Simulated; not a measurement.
# SbP (model structure) sheet: optical absorption

Aim: how much light one layer of SbP (model structure) absorbs, and at which energies. The cell was made here by substitution or stacking, whether or not such a phase is known.

Program: an electronic-structure code. Level of theory: DFT, PBE, plane-wave PAW, default files, scalar-relativistic, independent-particle optical response without local fields. Results are calculated unless marked as measured.

## 1. The structure

The cell holds 2 atoms: 1 Sb and 1 P. Its edges and angles: a = 3.895 Å, b = 3.895 Å, c = 26.468 Å, α = 90.0°, β = 90.0°, γ = 60.0°. All As replaced by P in a single layer of SbAs. Vacuum lies along c. The height across the vacuum is the one that the program set for its solve, not the one typed.

Coordinates:

```cif
data_structure
_symmetry_space_group_name_H-M 'P 1'
_symmetry_Int_Tables_number 1
_cell_length_a 3.8952
_cell_length_b 3.8952
_cell_length_c 26.4679
_cell_angle_alpha 90.000
_cell_angle_beta 90.000
_cell_angle_gamma 60.000
_cell_volume 347.79
loop_
_atom_site_label
_atom_site_type_symbol
_atom_site_fract_x
_atom_site_fract_y
_atom_site_fract_z
_atom_site_occupancy
Sb1 Sb 0.66667 0.66667 0.35375 1
P2 P 0.00000 0.00000 0.30335 1
```

## 2. Relaxation

The structure was built or cut out here, so it is relaxed before any spectrum is computed.

This step: DFT, PBE, plane-wave PAW, default files, scalar-relativistic, relaxation.

input.yaml reads:

```yaml
crystal:
  lattice:
    - [3.89524752, 0.0, 0.0]
    - [1.94762376, 3.37338332, 0.0]
    - [0.0, 0.0, 17.39222307]
  atoms:
    - { symbol: Sb, position: [0.66666667, 0.66666667, 0.53834886] }
    - { symbol: P, position: [0.0, 0.0, 0.46165114] }
  periodic: [true, true, false]
kpoints:
  mp_grid: { grid: [8, 8, 1] }
scf:
  occupations: { method: fermi_dirac, width: 0.05 }
hamiltonian:
  xc: pbe
  pseudopotentials: { kind: paw }
output:
  forces: true
  stress: true
relax:
  f_tol: 0.02
  max_steps: 50
  cell: {}
```

Started as:

```console
dft run input.yaml --threads 4 --pin off --max-ram 8192MiB --backend cpu --events-out ev --progress --plain --runs-dir out
```

Numbers of over 12 decimals in the logs are rounded to 6 here.

Output:

```text
Warning: crystal.periodic: the lattice vector that does not repeat stood 0.000° off the slab's normal, 17.392 Å along it as the deck builds it. The run solves the slab on a vector along the normal, 26.468 Å long, with every atom where it was (on the deck's vector they left 16.06 Å outside them, and the widest stretch free of ions among them is 1.33 Å). A fractional position that the run reports is one of the run's ce [...]
crystal.periodic: the lattice vector that does not repeat stood 0.000° off the slab's normal, 17.392 Å along it as the deck builds it. The run solves the slab on a vector along the normal, 26.468 Å long, with every atom where it was (on the deck's vector they left 16.06 Å outside them, and the widest stretch free of ions among them is 1.33 Å). A fractional position that the run reports is one of the run's cell, which [...]
Engine: dft, x86_64-unknown-linux-gnu
Pseudopotentials: kind: paw
Pseudopotential: Sb, paw, valence charge 15, recommended cutoff 420 eV (normal), Sb.paw
Pseudopotential: P, paw, valence charge 5, recommended cutoff 420 eV (normal), P.paw
Functional definition: PBE
  parameter kappa = 0.804
  parameter beta = 0.066725
  exchange = pbe_x(kappa = kappa, mu = beta*pi^2/3)
  correlation = pbe_c(beta = beta)
Crystal: 2 atoms, lattice volume = 347.792 Å³
Basis set: ecut = 420 eV, 6893 PW (Γ), exchange–correlation on 54×54×360 points (8 copies of the dense FFT grid, shifted against one another)
Bands: 14, of which v1, the nominal top of the filled ones, is band 10 counted from 1 (9 counted from 0)
Symmetry: 6 space group operations
Space group: P3m1 (ITA 156), of the structure as read, at distance tolerance 7.0e-5 Å
k-points: 10 of 64 (time reversal used)
Non-local potential: Sb, projectors of the file, l = 0: 2, l = 1: 2, l = 2: 2, l = 3: 2
Non-local potential: P, projectors of the file, l = 0: 2, l = 1: 2, l = 2: 2
PAW form: soft (Blöchl's): semilocal exchange-correlation on the pseudo side does not see the compensation charge
PAW one-centre angular grid: Sb, 590 points (default); XC on 64 Gauss nodes
PAW one-centre angular grid: P, 110 points (default); XC on 64 Gauss nodes
Initial density: superposition of atomic densities (neutral atoms: chi_scale 0, normalization atom), corrected by the library's trained network
Initial wavefunctions: pseudopotential atomic-orbital guess
Functional: x = pbe(κ = 0.804, μ = 0.219515), c = pbe(β = 0.066725)
SCF iter   1: F=—  HF=-7239.810609 eV  |F-HF|=—  |Δ(HF+E_count)|=         —  Δρ=1.30e-3  dr2=3.13e-2  ethr=1.77e-3  ⟨swp⟩=12.2  Hψ=1341  notcnv=0
preconditioner: auto → none  [insulator: Δε(μ)=1.229 eV  Ē_g=8.508 eV  σ=0.050 eV  W_gap=1.00  n_scr=14 (ndim 8)  ℏωp=6.3 eV  f_vac=0.779  D(μ)=0.00/eV (n_scr^D=0)  ε∞_Penn≈1.5]
SCF iter   2: F=—  HF=-7239.833437 eV  |F-HF|=—  |Δ(HF+E_count)|=   2.28e-2  Δρ=2.50e-3  dr2=2.03e-1  ethr=1.56e-4  ⟨swp⟩=5.0  Hψ=456  notcnv=0
SCF iter   3: F=—  HF=-7239.807780 eV  |F-HF|=—  |Δ(HF+E_count)|=   2.57e-2  Δρ=3.39e-4  dr2=1.08e-3  ethr=1.56e-4  ⟨swp⟩=4.9  Hψ=322  notcnv=0
SCF iter   4: F=—  HF=-7239.808149 eV  |F-HF|=—  |Δ(HF+E_count)|=   3.69e-4  Δρ=1.33e-4  dr2=7.94e-5  ethr=5.41e-6  ⟨swp⟩=3.7  Hψ=327  notcnv=0
SCF iter   5: F=—  HF=-7239.808210 eV  |F-HF|=—  |Δ(HF+E_count)|=   6.11e-5  Δρ=4.89e-5  dr2=8.15e-6  ethr=3.97e-7  ⟨swp⟩=3.4  Hψ=277  notcnv=0
SCF iter   6: F=—  HF=-7239.808214 eV  |F-HF|=—  |Δ(HF+E_count)|=   3.28e-6  Δρ=1.96e-5  dr2=1.15e-6  ethr=4.07e-8  ⟨swp⟩=2.7  Hψ=267  notcnv=0
SCF iter   7: F=-7239.808214 eV  HF=-7239.808214 eV  |F-HF|=1.69e-8  |Δ(HF+E_count)|=   9.97e-8  Δρ=5.25e-6  dr2=7.25e-8  ethr=5.00e-10  ⟨swp⟩=5.8  Hψ=757  notcnv=0
SCF 1 converged in 7 iterations: F = -7239.808214 eV  dr2 = 7.25e-8
  greatest PAW one-centre occupation: 0.996 electrons in one spin orbital (limit 2), on the Sb atom at site 0 (counted from 0), in its partial waves of l = 2
relax step   1: F+E_penalty+E_count = -7239.80821369 eV  Δ(F+E_penalty+E_count) = +0.000e0 eV  max|allowed force component| = 4.996e-1 eV/Å  Δτ_max = 0.0000 Å  P = -1.636 N/m  Ω = 347.792 Å³  fix = [c, alpha, beta]  reactions: c -0.000 N/m  (7 SCF iters, dr2 threshold 1.00e-7 eV, accepted)
Crystal: 2 atoms, lattice volume = 323.873 Å³
Basis set: ecut = 420 eV, 6365 PW (Γ), exchange–correlation on 54×54×360 points (8 copies of the dense FFT grid, shifted against one another)
Initial density: handed on by an earlier stage of this run
Initial wavefunctions: those handed on with the density
iter 1 solved again at ethr=4.37e-4 eV; its pass at ethr=3.10e-3 eV (dr2=8.73e-2 eV) is discarded
SCF iter   1: F=—  HF=-7239.805600 eV  |F-HF|=—  |Δ(HF+E_count)|=         —  Δρ=3.47e-3  dr2=8.81e-2  ethr=4.37e-4  ⟨swp⟩=2.0  Hψ=1404  notcnv=0
preconditioner: auto → none  [insulator: Δε(μ)=1.397 eV  Ē_g=8.387 eV  σ=0.050 eV  W_gap=1.00  n_scr=14 (ndim 8)  ℏωp=6.5 eV  f_vac=0.768  D(μ)=0.00/eV (n_scr^D=0)  ε∞_Penn≈1.6]
SCF iter   2: F=—  HF=-7239.790147 eV  |F-HF|=—  |Δ(HF+E_count)|=   1.55e-2  Δρ=2.50e-3  dr2=1.23e-1  ethr=4.37e-4  ⟨swp⟩=3.7  Hψ=349  notcnv=0
SCF iter   3: F=—  HF=-7239.803321 eV  |F-HF|=—  |Δ(HF+E_count)|=   1.32e-2  Δρ=2.70e-3  dr2=2.55e-1  ethr=4.37e-4  ⟨swp⟩=4.9  Hψ=343  notcnv=0
SCF iter   4: F=—  HF=-7239.776979 eV  |F-HF|=—  |Δ(HF+E_count)|=   2.63e-2  Δρ=8.51e-4  dr2=1.37e-3  ethr=4.37e-4  ⟨swp⟩=3.3  Hψ=265  notcnv=0
SCF iter   5: F=—  HF=-7239.777026 eV  |F-HF|=—  |Δ(HF+E_count)|=   4.68e-5  Δρ=2.17e-4  dr2=2.45e-4  ethr=6.84e-6  ⟨swp⟩=3.6  Hψ=278  notcnv=0
SCF iter   6: F=—  HF=-7239.776983 eV  |F-HF|=—  |Δ(HF+E_count)|=   4.25e-5  Δρ=5.77e-5  dr2=6.20e-6  ethr=1.22e-6  ⟨swp⟩=2.6  Hψ=244  notcnv=0
SCF iter   7: F=—  HF=-7239.776996 eV  |F-HF|=—  |Δ(HF+E_count)|=   1.28e-5  Δρ=1.43e-5  dr2=9.49e-7  ethr=3.10e-8  ⟨swp⟩=3.3  Hψ=302  notcnv=0
SCF iter   8: F=-7239.776996 eV  HF=-7239.776996 eV  |F-HF|=4.44e-8  |Δ(HF+E_count)|=   1.37e-7  Δρ=3.33e-6  dr2=6.10e-8  ethr=1.00e-9  ⟨swp⟩=6.8  Hψ=605  notcnv=0
SCF 2 converged in 8 iterations: F = -7239.776996 eV  dr2 = 6.10e-8
relax step   2: F+E_penalty+E_count = -7239.77699605 eV  Δ(F+E_penalty+E_count) = +3.122e-2 eV  max|allowed force component| = 1.506e0 eV/Å  Δτ_max = 0.1189 Å  P = -1.308 N/m  Ω = 323.873 Å³  energy of the carried Pulay correction = +6.547e-4 eV  fix = [c, alpha, beta]  (8 SCF iters, dr2 threshold 2.00e-7 eV, rejected (line search))
Crystal: 2 atoms, lattice volume = 336.024 Å³
Basis set: ecut = 420 eV, 6569 PW (Γ), exchange–correlation on 54×54×360 points (8 copies of the dense FFT grid, shifted against one another)
iter 1 solved again at ethr=1.79e-4 eV; its pass at ethr=3.10e-3 eV (dr2=3.58e-2 eV) is discarded
SCF iter   1: F=—  HF=-7239.879068 eV  |F-HF|=—  |Δ(HF+E_count)|=         —  Δρ=2.26e-3  dr2=3.63e-2  ethr=1.79e-4  ⟨swp⟩=2.4  Hψ=1351  notcnv=0
preconditioner: auto → none  [insulator: Δε(μ)=1.856 eV  Ē_g=8.496 eV  σ=0.050 eV  W_gap=1.00  n_scr=14 (ndim 8)  ℏωp=6.4 eV  f_vac=0.778  D(μ)=0.00/eV (n_scr^D=0)  ε∞_Penn≈1.6]
SCF iter   2: F=—  HF=-7239.869557 eV  |F-HF|=—  |Δ(HF+E_count)|=   9.51e-3  Δρ=1.41e-3  dr2=2.60e-2  ethr=1.79e-4  ⟨swp⟩=4.2  Hψ=324  notcnv=0
SCF iter   3: F=—  HF=-7239.874958 eV  |F-HF|=—  |Δ(HF+E_count)|=   5.40e-3  Δρ=1.48e-3  dr2=7.39e-2  ethr=1.30e-4  ⟨swp⟩=4.8  Hψ=333  notcnv=0  recentre
SCF iter   4: F=—  HF=-7239.866251 eV  |F-HF|=—  |Δ(HF+E_count)|=   8.71e-3  Δρ=4.84e-4  dr2=5.24e-4  ethr=1.30e-4  ⟨swp⟩=2.9  Hψ=235  notcnv=0
SCF iter   5: F=—  HF=-7239.866189 eV  |F-HF|=—  |Δ(HF+E_count)|=   6.17e-5  Δρ=1.08e-4  dr2=3.07e-5  ethr=2.62e-6  ⟨swp⟩=3.4  Hψ=293  notcnv=0
SCF iter   6: F=—  HF=-7239.866181 eV  |F-HF|=—  |Δ(HF+E_count)|=   8.46e-6  Δρ=2.57e-5  dr2=1.97e-6  ethr=1.53e-7  ⟨swp⟩=2.7  Hψ=272  notcnv=0
SCF iter   7: F=—  HF=-7239.866192 eV  |F-HF|=—  |Δ(HF+E_count)|=   1.14e-5  Δρ=8.57e-6  dr2=2.22e-7  ethr=9.84e-9  ⟨swp⟩=3.2  Hψ=268  notcnv=0
SCF iter   8: F=—  HF=-7239.866192 eV  |F-HF|=—  |Δ(HF+E_count)|=   5.32e-8  Δρ=1.55e-6  dr2=1.12e-8  ethr=1.11e-9  ⟨swp⟩=2.1  Hψ=259  notcnv=0
SCF iter   9: F=—  HF=-7239.866192 eV  |F-HF|=—  |Δ(HF+E_count)|=   2.80e-9  Δρ=4.50e-7  dr2=4.10e-10  ethr=5.59e-11  ⟨swp⟩=3.2  Hψ=252  notcnv=0
SCF iter  10: F=—  HF=-7239.866192 eV  |F-HF|=—  |Δ(HF+E_count)|=  1.26e-10  Δρ=1.33e-7  dr2=1.02e-10  ethr=2.05e-12  ⟨swp⟩=3.4  Hψ=290  notcnv=0
SCF iter  11: F=-7239.866192 eV  HF=-7239.866192 eV  |F-HF|=2.18e-11  |Δ(HF+E_count)|=  2.46e-11  Δρ=3.33e-8  dr2=2.19e-12  ethr=1.00e-12  ⟨swp⟩=7.0  Hψ=872  notcnv=0
SCF 3 converged in 11 iterations: F = -7239.866192 eV  dr2 = 2.19e-12
relax step   3: F+E_penalty+E_count = -7239.86619230 eV  Δ(F+E_penalty+E_count) = -5.798e-2 eV  max|allowed force component| = 1.059e-1 eV/Å  Δτ_max = 0.0399 Å  P = -1.345 N/m  Ω = 336.024 Å³  energy of the carried Pulay correction = +3.164e-4 eV  fix = [c, alpha, beta]  reactions: c -0.000 N/m  (11 SCF iters, accepted)
[...]
relax step   4: F+E_penalty+E_count = -7239.88604856 eV  Δ(F+E_penalty+E_count) = -1.986e-2 eV  max|allowed force component| = 1.082e-1 eV/Å  Δτ_max = 0.0075 Å  P = -0.707 N/m  Ω = 327.309 Å³  energy of the carried Pulay correction = +5.578e-4 eV  fix = [c, alpha, beta]  reactions: c -0.000 N/m  (7 SCF iters, dr2 threshold 2.00e-7 eV, accepted)
[...]
relax step   5: F+E_penalty+E_count = -7239.89243237 eV  Δ(F+E_penalty+E_count) = -6.384e-3 eV  max|allowed force component| = 1.528e-2 eV/Å  Δτ_max = 0.0023 Å  P = -0.030 N/m  Ω = 320.009 Å³  energy of the carried Pulay correction = +7.649e-4 eV  fix = [c, alpha, beta]  reactions: c -0.000 N/m  (7 SCF iters, dr2 threshold 2.00e-7 eV, accepted)
Basis set: ecut = 420 eV, 6281 PW (Γ), exchange–correlation on 50×50×360 points (8 copies of the dense FFT grid, shifted against one another)
Initial wavefunctions: pseudopotential atomic-orbital guess (no wavefunctions were taken with the density)
iter 1 solved again at ethr=2.64e-6 eV; its pass at ethr=3.10e-3 eV (dr2=5.28e-4 eV) is discarded
SCF iter   1: F=—  HF=-7239.891712 eV  |F-HF|=—  |Δ(HF+E_count)|=         —  Δρ=2.77e-5  dr2=2.85e-7  ethr=2.64e-6  ⟨swp⟩=5.0  Hψ=1901  notcnv=0
eigensolver tolerance schedule: the retry pair's looser diagonalisation over-reported the residual by 1851.89 of it (diagonalisation noise at an unbounded share of the residual, at the tolerance the schedule requests for it); recorded, not acted on — ethr = c·dr2/N_el stays at c = 1.0e-1
preconditioner: auto → none  [insulator: Δε(μ)=1.781 eV  Ē_g=8.706 eV  σ=0.050 eV  W_gap=1.00  n_scr=14 (ndim 8)  ℏωp=6.6 eV  f_vac=0.775  D(μ)=0.00/eV (n_scr^D=0)  ε∞_Penn≈1.6]
SCF iter   2: F=—  HF=-7239.891721 eV  |F-HF|=—  |Δ(HF+E_count)|=   8.13e-6  Δρ=1.44e-5  dr2=1.53e-7  ethr=1.42e-9  ⟨swp⟩=4.4  Hψ=348  notcnv=0
SCF iter   3: F=—  HF=-7239.891721 eV  |F-HF|=—  |Δ(HF+E_count)|=   4.52e-7  Δρ=7.51e-6  dr2=1.30e-6  ethr=7.65e-10  ⟨swp⟩=2.7  Hψ=278  notcnv=0  recentre
SCF iter   4: F=—  HF=-7239.891721 eV  |F-HF|=—  |Δ(HF+E_count)|=   1.05e-7  Δρ=1.51e-6  dr2=5.08e-9  ethr=7.65e-10  ⟨swp⟩=3.1  Hψ=236  notcnv=0
SCF iter   5: F=—  HF=-7239.891721 eV  |F-HF|=—  |Δ(HF+E_count)|=   3.43e-9  Δρ=5.84e-7  dr2=4.04e-10  ethr=2.54e-11  ⟨swp⟩=3.3  Hψ=248  notcnv=0
SCF iter   6: F=—  HF=-7239.891721 eV  |F-HF|=—  |Δ(HF+E_count)|=  3.46e-10  Δρ=7.88e-8  dr2=1.99e-11  ethr=2.02e-12  ⟨swp⟩=2.1  Hψ=251  notcnv=0
SCF iter   7: F=-7239.891721 eV  HF=-7239.891721 eV  |F-HF|=1.18e-11  |Δ(HF+E_count)|=  1.82e-12  Δρ=2.69e-8  dr2=1.89e-12  ethr=1.00e-12  ⟨swp⟩=10.0  Hψ=822  notcnv=0
SCF 6 converged in 7 iterations: F = -7239.891721 eV  dr2 = 1.89e-12
relax step   6: F+E_penalty+E_count = -7239.89172088 eV  Δ(F+E_penalty+E_count) = +7.115e-4 eV  max|allowed force component| = 1.498e-2 eV/Å  Δτ_max = 0.0000 Å  P = -0.031 N/m  Ω = 320.009 Å³  fix = [c, alpha, beta]  reactions: c -0.000 N/m  stress off target by 3.15e-2 N/m on what of the cell is left free  SCF on the basis re-selected at this cell (its energy is not comparable with the rows above)  (7 SCF iters)
basis re-selected at this cell: Δ(F+E_penalty+E_count) = +7.115e-4 eV, ΔP = -0.001 N/m vs the last step (what re-selecting the basis moved, of the pressure what is left beyond the Pulay correction that the steps carried, after the strain that the cell walked since its last selection, with what the two solves' SCF thresholds leave and, on support functions, any second-order correction that the steps lacked; it is no measure of the basis error at this ecutwfc). The dense FFT grid was sized anew with the basis: this SCF ran on 25×25×180 points, the steps before it on 27×27×180, so part of this shift can come from that change (see relax.cell in the input reference). [rest of the remark cut]
SCF converged after 7 iterations
Free energy (F): -7239.891721 eV
Harris-Foulkes:  -7239.891721 eV  (|F-HF|=1.18e-11)
Internal energy: -7239.891721 eV  (E = F + TS)
E sigma→0 (E₀):  -7239.891721 eV
Fermi energy:    -4.726610 eV
--- Per-component energies (eV) ---
  E_band       = -439.920383
  E_kinetic    = 274.571945
  E_local      = -18724.911782  (includes V_loc(G=0)·N_el)
  E_nonlocal   = 396.736937
  E_hartree    = 9135.560291
  E_xc         = -198.312318
  E_vxc        = -154.762766  (∫ρ·V_xc dr)
  E_paw        = -5145.103706  (= ΣΔE_a)
  E_vpaw       = -502.675285  (= ΣTr[D̂ρ^β])
  E_aug_tail   = 0.000002  (compensation charges beyond the density's cutoff)
  E_ewald      = 7021.566911
  E_smearing   = -0.000000  (= −TS)
  E_closure    = -0.000000  (closes the sum)
  Σ components = -7239.891721   (vs F -7239.891721, Δ=0.00e0)
--- Forces (eV/Å), atoms counted from 1 ---
  atom   1  Sb    -0.00000000     0.00000000    -0.01497543
  atom   2  P      0.00000000    -0.00000000     0.01497501
  max |Σ_I F_I| component: 4.16e-7 eV/Å
--- 2D stress c σ (N/m, compression-positive) ---
       -0.031476       0.000000      -0.000000
        0.000000      -0.031476      -0.000000
       -0.000000      -0.000000      -0.000000
  P = ½ c Tr σ = -0.0315 N/m
--- Relaxed structure (5 steps of the walk, 4 accepted, 1 SCFs on fresh bases) ---
  F+E_penalty+E_count = -7239.89172088 eV   max|allowed force component| = 1.498e-2 eV/Å   (the final SCF, on the basis selected at the relaxed cell)
  cell:  # Å, volume = 320.0090 Å³
    - [3.736424, 0, 0]
    - [1.868212, 3.235838, 0]
    - [0, 0, 26.467888]
  atoms:
    - { symbol: Sb, position: [0.666667, 0.666667, 0.355631] }
    - { symbol: P, position: [1.4476965067672833e-18, 0, 0.301476] }
```

It took 3.9 s on 4 threads of AMD EPYC 9R45, shared host; peak memory 0.57 GiB; 14 s of CPU time.

With the open boundary the program solves in a cell lengthened to 26.5 Å along the normal; volumes below are of that cell.

Relaxation path:

```tsv
step	energy less that of the first step (eV)	largest force component (eV/Å)	volume (Å³)
1	0.0000	0.4996	347.79
2	0.0312	1.5063	323.87
3	-0.0580	0.1059	336.02
4	-0.0778	0.1082	327.31
5	-0.0842	0.0153	320.01
6*	-0.0835	0.0150	320.01
```

Relaxation steps marked * repeat the geometry before them on a plane-wave basis chosen anew for their cell, so energy and pressure can jump there. Relaxation step 2 was tried and not accepted.

The run keeps the 6 symmetry operations that it works with, so distortions that break them were not tested.

```tsv
cell as run	before	after	change
a (Å)	3.895	3.736	-4.1 %
b (Å)	3.895	3.736	-4.1 %
```

The atoms that moved most (Å, along periodic axes as changes of fractional coordinates times the final cell, across vacuum about the mean position):

```tsv
atom	dx	dy	dz	length
Sb1	0.000	0.000	0.050	0.050
P2	0.000	0.000	-0.050	0.050
```

Final coordinates:

```xyz
2
Lattice="3.7364 0.0000 0.0000 1.8682 3.2358 0.0000 0.0000 0.0000 26.4679" Properties=species:S:1:pos:R:3
Sb    3.7364    2.1572    9.4128
P     0.0000    0.0000    7.9794
```

The relaxation ends with a largest force component of 0.015 eV/Å.

(Part 1 of 2 ends here.)

[Logs are printed without paths, hosts, clocks, repeated set-up lines and the standing remarks that a program may print on its own settings, such as how far it seeks lower states.]

[Hosts, paths, dates, database ids (printed as entryN), source tags and the programs' standing remarks are cut or masked in the printed files.]
